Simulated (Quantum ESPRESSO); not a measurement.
# Bands by layer and vacuum level of the (100) face of wurtzite AlN (12-atom slab), part 2 of 2

Wanted: the bands by layer, the work function or ionisation potential, and valence spectra of the (100) face of wurtzite AlN (12-atom slab).

Quantum ESPRESSO 7.5; DFT, PBEsol, plane waves, ultrasoft GBRV pseudopotentials, scalar-relativistic.

So far, gap on the k-mesh (eV): step 2 (relaxing the atoms) 2.50.

### 6. Bands by layer

The bands are solved at chosen points on the fixed potential, and their plane-wave coefficients give each state's share by layer.

Input file bands.in:

```
&control
  calculation = 'bands'
  prefix = 'pes'
  outdir = './tmp'
  pseudo_dir = './pp'
  verbosity = 'high'
/
&system
  ibrav = 0
  nat = 12
  ntyp = 2
  ecutwfc = 40.0
  ecutrho = 200.0
  occupations = 'smearing'
  nbnd = 35
  smearing = 'fd'
  degauss = 0.00147
/
&electrons
  conv_thr = 7.2e-08
  mixing_beta = 0.3
  electron_maxstep = 120
  mixing_mode = 'local-TF'
  diago_full_acc = .true.
/
ATOMIC_SPECIES
N 14.0070 n_pbesol_v1.2.uspp.F.UPF
Al 26.9815 al_pbesol_v1.uspp.F.UPF
CELL_PARAMETERS angstrom
 3.112999760 0.000000000 0.000000000
 0.000000000 4.980998850 0.000000000
 0.000000000 0.000000000 19.290518620
ATOMIC_POSITIONS crystal
N 0.500000000 0.124698310 0.661211260
Al 0.500000000 0.477593850 0.651201750
Al 1.000000000 0.008914350 0.620792870
N 1.000000000 0.627288730 0.618478340
Al 1.000000000 0.500000000 0.523292420
N 1.000000000 0.120000000 0.523292420
Al 0.500000000 0.000000000 0.476707580
N 0.500000000 0.620000000 0.476707580
Al 0.500000000 0.508914350 0.379207130
N 0.500000000 0.127288730 0.381521660
N 1.000000000 0.624698310 0.338788740
Al 1.000000000 -0.022406150 0.348798250
K_POINTS crystal
36
 0.50000000 0.00000000 0.00000000 1
 0.45833333 0.00000000 0.00000000 1
 0.41666667 0.00000000 0.00000000 1
 0.37500000 0.00000000 0.00000000 1
 0.33333333 0.00000000 0.00000000 1
 0.29166667 0.00000000 0.00000000 1
 ! [... 28 more points ...]
 0.50000000 0.16666667 0.00000000 1
 0.50000000 0.08333333 0.00000000 1
```

The run is started by

```bash
> OMP_NUM_THREADS=1 mpirun -n 4 pw.x -nk 4 -in bands.in > bands.out
```

Run time: 57 s. Hardware: 4 MPI ranks of Intel Xeon at 2.70GHz, shared host.

A(k,E), total over k along the path and E. Zero: valence-band maximum.

Values in eV⁻¹, 12 rows by 16 columns, each cell a mean:
```
2.6 2.2 2.5 3.3 2.9 2.7 2.8 3.2 3.4 2.8 2.3 2.0 3.0 3.3 3.0 2.8
1.2 1.2 1.0 1.1 1.8 2.3 2.2 1.8 1.8 0.9 0.8 1.7 1.7 1.7 1.0 1.0
1.8 1.7 1.7 1.0 0.2 0.2 0.3 0.6 0.8 1.6 1.7 1.7 1.7 1.8 1.7 1.7
0.1 0.1 0.1 0.9 1.7 1.7 1.6 1.4 1.1 0.4 0.1 0.1 0.1 0.1 0.1 0.1
0.1 0.1 0.1 0.1 0.1 0.2 0.1 0.1 0.1 0.1 0.1 0.1 0.1 0.1 0.1 0.1
0.1 0.1 0.2 0.2 0.2 0.2 0.2 0.2 0.2 0.2 0.2 0.2 0.2 0.2 0.2 0.1
1.8 1.8 2.2 3.0 4.3 5.1 4.2 3.6 3.4 2.2 2.0 1.9 1.9 1.9 1.8 1.8
2.6 3.3 3.4 4.0 3.5 3.0 3.9 3.8 4.2 5.1 5.2 5.3 5.3 4.7 4.2 2.8
3.2 2.8 2.6 2.7 2.5 2.7 3.2 4.1 3.3 3.3 2.1 2.0 2.6 3.7 2.7 2.9
3.8 3.3 3.4 3.2 2.6 2.2 1.6 1.4 2.3 2.4 2.2 1.8 1.2 0.7 2.2 3.8
3.2 3.6 3.7 2.0 0.8 0.8 1.5 2.1 1.6 2.1 3.7 2.5 0.9 0.7 2.2 3.2
1.8 1.6 1.0 1.4 2.2 2.3 2.0 1.4 1.7 1.5 1.3 2.8 4.4 4.5 3.1 2.0
```
Columns: k along the path (Å⁻¹) from 0 to 3.28 (not evenly spaced); rows upwards: E (eV) from -6.13 to 6.53.

A(k,E), top over k along the path and E. Zero: valence-band maximum.

Values in eV⁻¹, 12 rows by 16 columns, each cell a mean:
```
0.83 0.69 0.67 0.89 0.79 0.77 0.82 0.98 1.12 0.91 0.67 0.61 1.03 1.14 1.00 0.92
0.37 0.37 0.28 0.30 0.48 0.65 0.63 0.55 0.51 0.27 0.26 0.56 0.63 0.62 0.34 0.31
0.76 0.78 0.80 0.46 0.10 0.07 0.13 0.25 0.36 0.73 0.80 0.77 0.70 0.69 0.68 0.73
0.03 0.03 0.06 0.39 0.73 0.72 0.72 0.64 0.52 0.16 0.06 0.04 0.04 0.05 0.05 0.03
0.02 0.02 0.02 0.03 0.05 0.07 0.04 0.03 0.03 0.03 0.02 0.02 0.02 0.02 0.02 0.02
0.05 0.05 0.06 0.08 0.09 0.09 0.07 0.06 0.06 0.06 0.07 0.08 0.08 0.08 0.06 0.05
0.81 0.79 0.85 1.08 1.59 1.81 1.59 1.40 1.34 0.86 0.81 0.82 0.80 0.80 0.81 0.83
0.68 1.01 1.17 1.35 1.03 0.87 1.01 0.97 1.13 1.60 1.67 1.70 1.75 1.54 1.28 0.73
1.07 0.84 0.77 0.81 0.95 1.05 1.24 1.47 1.17 0.99 0.64 0.58 0.71 1.05 0.87 1.00
1.29 1.14 1.06 1.06 0.79 0.62 0.45 0.49 0.79 0.87 0.66 0.54 0.38 0.22 0.71 1.25
0.92 1.10 1.29 0.70 0.28 0.27 0.54 0.74 0.60 0.77 1.33 0.85 0.34 0.27 0.72 0.95
0.66 0.55 0.30 0.43 0.74 0.77 0.61 0.38 0.44 0.39 0.37 0.90 1.39 1.42 1.01 0.69
```
Columns: k along the path (Å⁻¹) from 0 to 3.28 (not evenly spaced); rows upwards: E (eV) from -6.13 to 6.53.

A(k,E), middle over k along the path and E. Zero: valence-band maximum.

Values in eV⁻¹, 12 rows by 16 columns, each cell a mean:
```
0.92 0.84 0.72 0.77 0.86 0.84 0.63 0.72 0.91 0.86 0.97 0.82 0.96 0.98 0.97 0.98
0.44 0.46 0.43 0.39 0.41 0.50 0.65 0.72 0.72 0.37 0.33 0.58 0.48 0.45 0.31 0.36
0.25 0.18 0.14 0.09 0.04 0.03 0.05 0.06 0.06 0.09 0.11 0.20 0.34 0.39 0.33 0.27
0.02 0.02 0.02 0.09 0.19 0.21 0.16 0.09 0.07 0.03 0.02 0.02 0.02 0.03 0.03 0.02
0.01 0.01 0.01 0.02 0.03 0.03 0.02 0.02 0.02 0.02 0.02 0.01 0.02 0.02 0.01 0.01
0.02 0.03 0.04 0.05 0.06 0.06 0.05 0.05 0.04 0.04 0.04 0.04 0.04 0.03 0.03 0.02
0.19 0.27 0.51 0.85 1.16 1.46 1.03 0.80 0.76 0.46 0.36 0.30 0.27 0.25 0.20 0.18
1.22 1.29 1.11 1.28 1.49 1.32 1.84 1.90 1.95 1.93 1.85 1.91 1.83 1.57 1.68 1.32
1.05 1.10 1.07 1.06 0.64 0.58 0.72 1.16 0.94 1.28 0.79 0.79 1.16 1.58 0.98 0.90
1.21 1.02 1.24 1.11 1.05 0.94 0.66 0.38 0.70 0.61 0.93 0.71 0.42 0.22 0.79 1.29
1.39 1.43 1.16 0.59 0.28 0.29 0.42 0.60 0.38 0.56 1.04 0.79 0.24 0.20 0.79 1.34
0.53 0.49 0.46 0.59 0.77 0.78 0.82 0.68 0.79 0.72 0.61 1.03 1.64 1.68 1.12 0.57
```
Columns: k along the path (Å⁻¹) from 0 to 3.28 (not evenly spaced); rows upwards: E (eV) from -6.13 to 6.53.

Peaks of A(k,E) at the labelled points: for each region the eleven nearest the zero at most, each over 6 % of that point's highest, and the highest may be left out; weight and spread sum the levels within three half widths or 0.3 eV, so near peaks share levels. Peaks of the spectral function, the first 40 of 132 rows:

| point | weight on | E (eV) | A (1/eV) | weight near the peak | rms spread of levels (eV) |
| --- | --- | --- | --- | --- | --- |
| X | total | -5.63 | 8.065 | 2 | 0 |
| X | total | -4.67 | 8.299 | 2 | 0 |
| X | total | -4.11 | 8.87 | 4 | 0.13 |
| X | total | -3.87 | 8.784 | 4 | 0.13 |
| X | total | -3.19 | 8.274 | 2 | 0 |
| X | total | -2.33 | 8.49 | 2 | 0 |
| X | total | -1.99 | 8.581 | 2 | 0 |
| X | total | -1.39 | 8.235 | 2 | 0 |
| X | total | -0.27 | 7.993 | 2 | 0 |
| X | total | 4.05 | 7.98 | 2 | 0 |
| X | total | 5.51 | 8.139 | 2 | 0 |
| X | top | -5.63 | 2.908 | 0.723 | 0 |
| X | top | -4.67 | 2.055 | 0.487 | 0 |
| X | top | -4.11 | 2.965 | 1.382 | 0.13 |
| X | top | -3.85 | 3.104 | 1.382 | 0.13 |
| X | top | -3.19 | 2.623 | 0.632 | 0 |
| X | top | -2.33 | 3.112 | 0.744 | 0 |
| X | top | -1.99 | 2.561 | 0.59 | 0 |
| X | top | -1.39 | 1.936 | 0.463 | 0 |
| X | top | -0.27 | 3.688 | 0.927 | 0 |
| X | top | 4.05 | 3.43 | 0.861 | 0 |
| X | top | 5.51 | 2.47 | 0.605 | 0 |
| X | middle | -5.63 | 2.248 | 0.554 | 0 |
| X | middle | -4.67 | 4.189 | 1.026 | 0 |
| X | middle | -4.11 | 2.941 | 1.237 | 0.13 |
| X | middle | -3.87 | 2.579 | 1.237 | 0.13 |
| X | middle | -3.19 | 3.028 | 0.735 | 0 |
| X | middle | -2.31 | 2.272 | 0.512 | 0 |
| X | middle | -1.99 | 3.459 | 0.82 | 0 |
| X | middle | -1.39 | 4.364 | 1.074 | 0 |
| X | middle | -0.27 | 0.616 | 0.146 | 0 |
| X | middle | 4.05 | 1.118 | 0.278 | 0 |
| X | middle | 5.51 | 3.194 | 0.789 | 0 |
| Γ | total | -2.53 | 4.78 | 2 | 0.107 |
| Γ | total | -2.31 | 5.34 | 3 | 0.158 |
| Γ | total | -2.15 | 5.065 | 2 | 0.086 |
| Γ | total | -1.43 | 4.996 | 2 | 0.096 |
| Γ | total | -1.23 | 5.346 | 3 | 0.17 |
| Γ | total | -1.01 | 5.302 | 3 | 0.194 |
| Γ | total | -0.77 | 5.416 | 3 | 0.2 |

States with weight above 0.08 nearest the zero at X of the zone, within the window kept, -6.2 to 6.5 eV (levels that the program groups as degenerate share a row):

| E (eV) | weight, total | weight, top | weight, middle |
| --- | --- | --- | --- |
| -4.67 | 2.00 | 0.49 | 1.03 |
| -4.12 | 2.00 | 0.67 | 0.66 |
| -3.86 | 2.00 | 0.71 | 0.57 |
| -3.19 | 2.00 | 0.63 | 0.73 |
| -2.32 | 2.00 | 0.74 | 0.51 |
| -2.00 | 2.00 | 0.59 | 0.82 |
| -1.39 | 2.00 | 0.46 | 1.07 |
| -0.26 | 2.00 | 0.93 | 0.15 |
| 4.05 | 2.00 | 0.86 | 0.28 |
| 5.51 | 2.00 | 0.60 | 0.79 |

States with weight above 0.08 nearest the zero at Γ of the zone, within the window kept, -6.2 to 6.5 eV (levels that the program groups as degenerate share a row):

| E (eV) | weight, total | weight, top | weight, middle |
| --- | --- | --- | --- |
| -2.14 | 1.00 | 0.32 | 0.35 |
| -1.43 | 1.00 | 0.12 | 0.75 |
| -1.24 | 1.00 | 0.29 | 0.41 |
| -1.01 | 1.00 | 0.44 | 0.12 |
| -0.76 | 1.00 | 0.20 | 0.59 |
| -0.52 | 1.00 | 0.24 | 0.52 |
| -0.44 | 1.00 | 0.49 | 0.01 |
| -0.33 | 1.00 | 0.46 | 0.08 |
| -0.23 | 1.00 | 0.31 | 0.39 |
| -0.06 | 1.00 | 0.39 | 0.21 |

States with weight above 0.08 nearest the zero at Y of the zone, within the window kept, -6.2 to 6.5 eV (levels that the program groups as degenerate share a row):

| E (eV) | weight, total | weight, top | weight, middle |
| --- | --- | --- | --- |
| -4.13 | 2.00 | 0.80 | 0.40 |
| -3.36 | 2.00 | 0.64 | 0.72 |
| -2.22 | 2.00 | 0.92 | 0.15 |
| -2.00 | 2.00 | 0.54 | 0.92 |
| -1.55 | 2.00 | 0.71 | 0.58 |
| -1.24 | 2.00 | 0.25 | 1.50 |
| -0.54 | 2.00 | 0.82 | 0.35 |
| -0.29 | 2.00 | 0.77 | 0.46 |
| 3.34 | 2.00 | 0.94 | 0.11 |
| 5.17 | 2.00 | 0.58 | 0.84 |

States with weight above 0.08 nearest the zero at S of the zone, within the window kept, -6.2 to 6.5 eV (levels that the program groups as degenerate share a row):

| E (eV) | weight, total | weight, top | weight, middle |
| --- | --- | --- | --- |
| -5.54 | 2.00 | 0.15 | 1.69 |
| -5.28 | 2.00 | 0.91 | 0.18 |
| -2.88 | 2.00 | 0.70 | 0.59 |
| -2.22 | 2.00 | 0.39 | 1.22 |
| -1.68 | 2.00 | 0.90 | 0.20 |
| -1.51 | 2.00 | 0.41 | 1.19 |
| -1.14 | 2.00 | 0.72 | 0.56 |
| -0.06 | 2.00 | 0.89 | 0.22 |
| 3.85 | 2.00 | 0.78 | 0.44 |
| 5.27 | 2.00 | 0.74 | 0.52 |

### 7. Results

| Property | Result |
| --- | --- |
| ionisation potential | 5.61 eV |
| electron affinity (Kohn–Sham) | 3.11 eV |
| states held at the top | -0.44 eV at Γ (49 % on each face); -2.31 eV at Γ (49 % on each face) |

The valence top of the (100) face of wurtzite AlN (12-atom slab) lies 5.61 eV below the vacuum and the lowest empty level 3.11 eV. The gap on the path is indirect, from a point between X and Γ to Γ. 2 levels of weight over 0.3 between −3.0 and 3.0 eV at the labelled points keep to the outer layers (over 36 % in the top region, under 6 % in the middle), as surface states do (in so thin a slab a quantum-well level with a node in the middle can look the same); of these the nearest to the zero is at -0.44 eV (Γ). At 21.2 eV the valence spectrum has its highest listed peaks within 10.8 eV at 0.2 eV (N 2p), 1.2 eV (N 2p), 2.1 eV (N 2p) and 5.0 eV (N 2p). At 1486.7 eV the valence spectrum has its highest listed peaks within 13 eV at 5.0 eV (Al 3s) and 12.6 eV (N 2s). The shell named is the one with most of the intensity, cross sections included, not always the one with most states there. In the main run, from 1486.7 eV towards hard X-rays the Al 3s share grows by 13 points, as its cross section falls more slowly with photon energy than those of the shells it gains on. The slab's own atoms span 6.2 Å, so bulk bands appear as a few quantum-well levels, and states of the two faces can mix. The affinity uses the Kohn–Sham gap, which is too small, so the true affinity is lower and the true ionisation potential usually higher.

[Logs are printed without paths, hosts, clocks, repeated set-up lines and the standing remarks that a program may print on its own settings, such as how far it seeks lower states.]

[Hosts, paths, dates, database ids (printed as entryN), source tags and the programs' standing remarks are cut or masked in the printed files.]

[Maps of the electrostatic potential energy from the unnamed code leave out the sawtooth potential of an applied field or a dipole correction, so their vacuum need not be flat; work functions include it.]
